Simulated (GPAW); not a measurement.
# LiF (Griceite): changed settings of a GW run in GPAW, part 2 of 2

What do changed inputs do to GW on LiF (Griceite)?

GPAW 26.7.0; PBE and many-body steps on it, plane waves. Known limits of the many-body steps: not at the basis limit.

So far. Step 4 (Fit frequency of the plasmon pole): Against G0W0 in GPAW (8×8×8 mesh, 85 bands, screening to 175 eV, Godby-Needs plasmon pole), the gap moves by −0.058 eV. Step 6 (Treatment of q = 0): Against G0W0 in GPAW (8×8×8 mesh, 85 bands, screening to 175 eV, Godby-Needs plasmon pole), the gap moves by +0.224 eV.

## (7) Response cutoff of 2 eV

Level of this step: G0W0 on PBE, plane waves, PAW (GPAW).

run.py

```python
import json
import numpy as np
from gpaw.mpi import world
from gpaw.response.g0w0 import G0W0

gw = G0W0('full.gpw',
    filename='gw',
    kpts=[0],
    bands=(2, 6),
    ecut=2,
    nbands=24,
    integrate_gamma='WS',
    ppa=True)
gw.calculate()
res = {mode: {k: v for k, v in r.items() if k != 'sigma_eskwn'}
       for mode, r in gw.all_results.items()}

if world.rank == 0:
    with open('result.json', 'w') as f:
        json.dump(res, f, default=lambda x: x.tolist())
```

On the command line:

```console
> mpirun -n 8 gpaw python run.py
```

Numbers of over 12 decimals in the logs are rounded to 6 here.

What it wrote:

```text
Using integrator: PointIntegrator
FrequencyGridDescriptor(from 0.000+0.000j to 0.000+27.211j eV, 2 points)
Nonperiodic BCs:  [False False False]
Using integrator: PointIntegrator
FrequencyGridDescriptor(from 0.000+0.000j to 0.000+27.211j eV, 2 points)
Nonperiodic BCs:  [False False False]
  ___  _ _ _
 |   || | | |
 | | || | | |
 |__ ||_____|
 |___|

BZ k-points: Symmetries present (total): 48

  [... matrices ...]
512 k-points: 8 x 8 x 8 Monkhorst-Pack grid + [1/16,1/16,1/16]
29 k-points in the irreducible part of the Brillouin zone
       k-points in crystal coordinates                weights
   0:     0.00000000    0.00000000    0.00000000          1/512
   1:     0.12500000    0.12500000    0.00000000          6/512
   2:     0.12500000    0.12500000    0.12500000          8/512
[...]
9:     0.37500000    0.25000000    0.25000000         24/512
          ...
  28:     0.50000000    0.50000000    0.50000000          4/512

Distributing spins, k-points and bands (1 x 1 x 4) over 8 processes
Number of blocks: 1

Quasi particle states:
k-points (IBZ indices): [0]
Band range: (2, 6)
  [... matrices ...]
Computational parameters:
Plane wave cut-off: 2 eV
Number of bands: 24
Coulomb cutoff: None
Broadening: 0.1 eV

fxc modes: GW
Kernel: RPA
Using Godby-Needs plasmon-pole approximation:
  Fitting energy: i*E0, E0 = 1.000 Hartree
Summing all q:

Calculating screened Coulomb potential
No Coulomb truncation
FrequencyGridDescriptor(from 0.000+0.000j to 0.000+27.211j eV, 2 points)
Removing empty qpoint cache files...

Calculating chi0 body with:
    Ground state adapter containing:
    Number of spins: 1
    Number of kpoints: 512
    Number of irreducible kpoints: 29
    Number of completely occupied states: 4
    Number of partially occupied states: 4
    Occupied states memory: 0.35595703125 M / cpu

    Linear response parametrization:
    q_c: [0.0, 0.0, 0.0]
    Number of frequency points: 2
    Planewave cutoff: 2.0
    Number of bands: 24
    Number of planewaves: 1
    Broadening (eta): 1e-06
    comm.size: 8
    kncomm.size: 8
    blockcomm.size: 1

    Memory estimate of potentially large arrays:
        chi0_wGG: 3.0517578125e-05 M / cpu
Integrating chi0 body.

Symmetries of q_c:
    Direct symmetries (Uq -> q): 48
    Indirect symmetries (TUq -> q): 0
In total 48 allowed symmetries.

  [... matrices ...]
29 groups of equivalent kpoints. 94.3359375% reduction.

Integral kind: response function
Integrating chi0 head and wings.

Symmetries of q_c:
    Direct symmetries (Uq -> q): 48
    Indirect symmetries (TUq -> q): 0
In total 48 allowed symmetries.

  [... matrices ...]
29 groups of equivalent kpoints. 94.3359375% reduction.

Integral kind: response function wings

Calculating chi0 body with:
    Ground state adapter containing:
    Number of spins: 1
    Number of kpoints: 512
    Number of irreducible kpoints: 29
    Number of completely occupied states: 4
    Number of partially occupied states: 4
    Occupied states memory: 0.35595703125 M / cpu

    Linear response parametrization:
    q_c: [0.125, 0.125, 0.0]
    Number of frequency points: 2
    Planewave cutoff: 2.0
    Number of bands: 24
    Number of planewaves: 1
    Broadening (eta): 1e-06
    comm.size: 8
    kncomm.size: 8
    blockcomm.size: 1

    Memory estimate of potentially large arrays:
        chi0_wGG: 3.0517578125e-05 M / cpu
Integrating chi0 body.

Symmetries of q_c:
    Direct symmetries (Uq -> q): 8
    Indirect symmetries (TUq -> q): 0
In total 8 allowed symmetries.

  [... matrices ...]
100 groups of equivalent kpoints. 80.46875% reduction.

Integral kind: response function

[... 3 further calls ...]

--- the script ended with ---
ValueError: zero-size array to reduction operation maximum which has no identity
```

The job ended after 14 s (8 MPI ranks of Intel Xeon 6975P-C (Granite Rapids), shared host; peak memory 1.6 GiB).

The run stopped with an error after 14 s.

The program's words: ValueError: zero-size array to reduction operation maximum which has no identity

The fault put into this input: response cutoff of 2 eV.

## (8) No empty band in the sums

Edit run.py of step 7 so:

```diff
@@ -9,4 +9,4 @@
     bands=(2, 6),
-    ecut=2,
-    nbands=24,
+    ecut=175,
+    nbands=4,
     integrate_gamma='WS',
```

On the command line:

```console
> mpirun -n 8 gpaw python run.py
```

What it wrote:

```text
Using integrator: PointIntegrator
FrequencyGridDescriptor(from 0.000+0.000j to 0.000+27.211j eV, 2 points)
Nonperiodic BCs:  [False False False]
Using integrator: PointIntegrator
FrequencyGridDescriptor(from 0.000+0.000j to 0.000+27.211j eV, 2 points)
Nonperiodic BCs:  [False False False]
  ___  _ _ _
 |   || | | |
 | | || | | |
 |__ ||_____|
 |___|

BZ k-points: Symmetries present (total): 48

  [... matrices ...]
512 k-points: 8 x 8 x 8 Monkhorst-Pack grid + [1/16,1/16,1/16]
29 k-points in the irreducible part of the Brillouin zone
       k-points in crystal coordinates                weights
   0:     0.00000000    0.00000000    0.00000000          1/512
   1:     0.12500000    0.12500000    0.00000000          6/512
   2:     0.12500000    0.12500000    0.12500000          8/512
[...]
9:     0.37500000    0.25000000    0.25000000         24/512
          ...
  28:     0.50000000    0.50000000    0.50000000          4/512

Distributing spins, k-points and bands (1 x 1 x 4) over 8 processes
Number of blocks: 1

Quasi particle states:
k-points (IBZ indices): [0]
Band range: (2, 6)
  [... matrices ...]
Computational parameters:
Plane wave cut-off: 175 eV
Number of bands: 4
Coulomb cutoff: None
Broadening: 0.1 eV

fxc modes: GW
Kernel: RPA
Using Godby-Needs plasmon-pole approximation:
  Fitting energy: i*E0, E0 = 1.000 Hartree
Summing all q:

Calculating screened Coulomb potential
No Coulomb truncation
FrequencyGridDescriptor(from 0.000+0.000j to 0.000+27.211j eV, 2 points)
Removing empty qpoint cache files...

Calculating chi0 body with:
    Ground state adapter containing:
    Number of spins: 1
    Number of kpoints: 512
    Number of irreducible kpoints: 29
    Number of completely occupied states: 4
    Number of partially occupied states: 4
    Occupied states memory: 0.35595703125 M / cpu

    Linear response parametrization:
    q_c: [0.0, 0.0, 0.0]
    Number of frequency points: 2
    Planewave cutoff: 175.0
    Number of bands: 4
    Number of planewaves: 65
    Broadening (eta): 1e-06
    comm.size: 8
    kncomm.size: 8
    blockcomm.size: 1

    Memory estimate of potentially large arrays:
        chi0_wGG: 0.128937 M / cpu
Integrating chi0 body.

Symmetries of q_c:
    Direct symmetries (Uq -> q): 48
    Indirect symmetries (TUq -> q): 0
In total 48 allowed symmetries.

  [... matrices ...]
29 groups of equivalent kpoints. 94.3359375% reduction.

Integral kind: response function
Integrating chi0 head and wings.

Symmetries of q_c:
    Direct symmetries (Uq -> q): 48
    Indirect symmetries (TUq -> q): 0
In total 48 allowed symmetries.

  [... matrices ...]
29 groups of equivalent kpoints. 94.3359375% reduction.

Integral kind: response function wings

Calculating chi0 body with:
    Ground state adapter containing:
    Number of spins: 1
    Number of kpoints: 512
    Number of irreducible kpoints: 29
    Number of completely occupied states: 4
    Number of partially occupied states: 4
    Occupied states memory: 0.35595703125 M / cpu

[... the further q-points ...]

Results:
f:      Occupation numbers
eps:     KS-eigenvalues [eV]
vxc:     KS vxc [eV]
exx:     Exact exchange [eV]
sigma:   Self-energies [eV]
dsigma:  Self-energy derivatives
Z:       Renormalization factors
qp:      QP-energies [eV]

k-point 0 (0): (0.000, 0.000, 0.000)                GW
band       f     eps     vxc     exx   sigma  dsigma       Z      qp
                                                                   GW
   2   1.000  -0.676 -24.228 -31.855     nan     nan     nan     nan
   3   1.000  -0.676 -24.228 -31.855     nan     nan     nan     nan
   4   0.000   8.393 -12.400  -7.510     nan     nan     nan     nan
   5   0.000  23.528  -9.361  -2.968     nan     nan     nan     nan
```

Elapsed: 8.9 s, on 8 MPI ranks; peak memory 1.8 GiB.

The run ended normally, though the input holds a fault or crude settings.

The fault put into this input: no empty band in the sums.

## (9) The runs together

Times are wall times on 8 MPI ranks of Intel Xeon 6975P-C (Granite Rapids), shared host, good to a factor of about two.

```csv
run,mesh,bands,screening cutoff (eV),DFT gap (eV),gap on the mesh (eV),direct (eV),time
base,8×8×8,85,175,9.070,13.301,13.301,61 s
wider window of levels,8×8×8,85,175,9.070,13.301,13.301,66 s
fit frequency of the plasmon pole,8×8×8,85,175,9.070,13.243,13.243,48 s
low response cutoff,8×8×8,85,20,9.070,14.660,14.660,41 s
treatment of q = 0,8×8×8,85,175,9.070,13.525,13.525,50 s
```

## (10) Results

| Item | Value |
| --- | --- |
| base | 13.301 eV |
| wider window of levels | 13.301 eV |
| fit frequency of the plasmon pole | 13.243 eV |
| low response cutoff | 14.660 eV |
| treatment of q = 0 | 13.525 eV |
| known limits | not at the basis limit |

Wider window of levels: no change against base (keys changed: bands). Fit frequency of the plasmon pole: −0.058 eV against base (keys changed: E0). Low response cutoff: +1.360 eV against base (keys changed: ecut_chi). Treatment of q = 0: +0.224 eV against base (keys changed: integrate_gamma). Bands and cutoff are finite, so the gap is not at the basis limit. The miss can reach some tenths of an eV and take either sign; the mesh is an error of its own. These stock PAW sets were not made for GW. In the G0W0 runs levels were corrected at 1 k point alone, so a gap called «on the mesh» is the least over those, and an edge elsewhere would be missed.

[Paths, hosts, dates, memory and timing lines, banners, echoed tables and standing remarks are left out of the program output.]

[Logs are printed without paths, hosts, clocks, repeated set-up lines and the standing remarks that a program may print on its own settings, such as how far it seeks lower states.]

[Runs of the session that timed out or met a known fault of the program may be left out.]

[Hosts, paths, dates, database ids (printed as entryN), source tags and the programs' standing remarks are cut or masked in the printed files.]
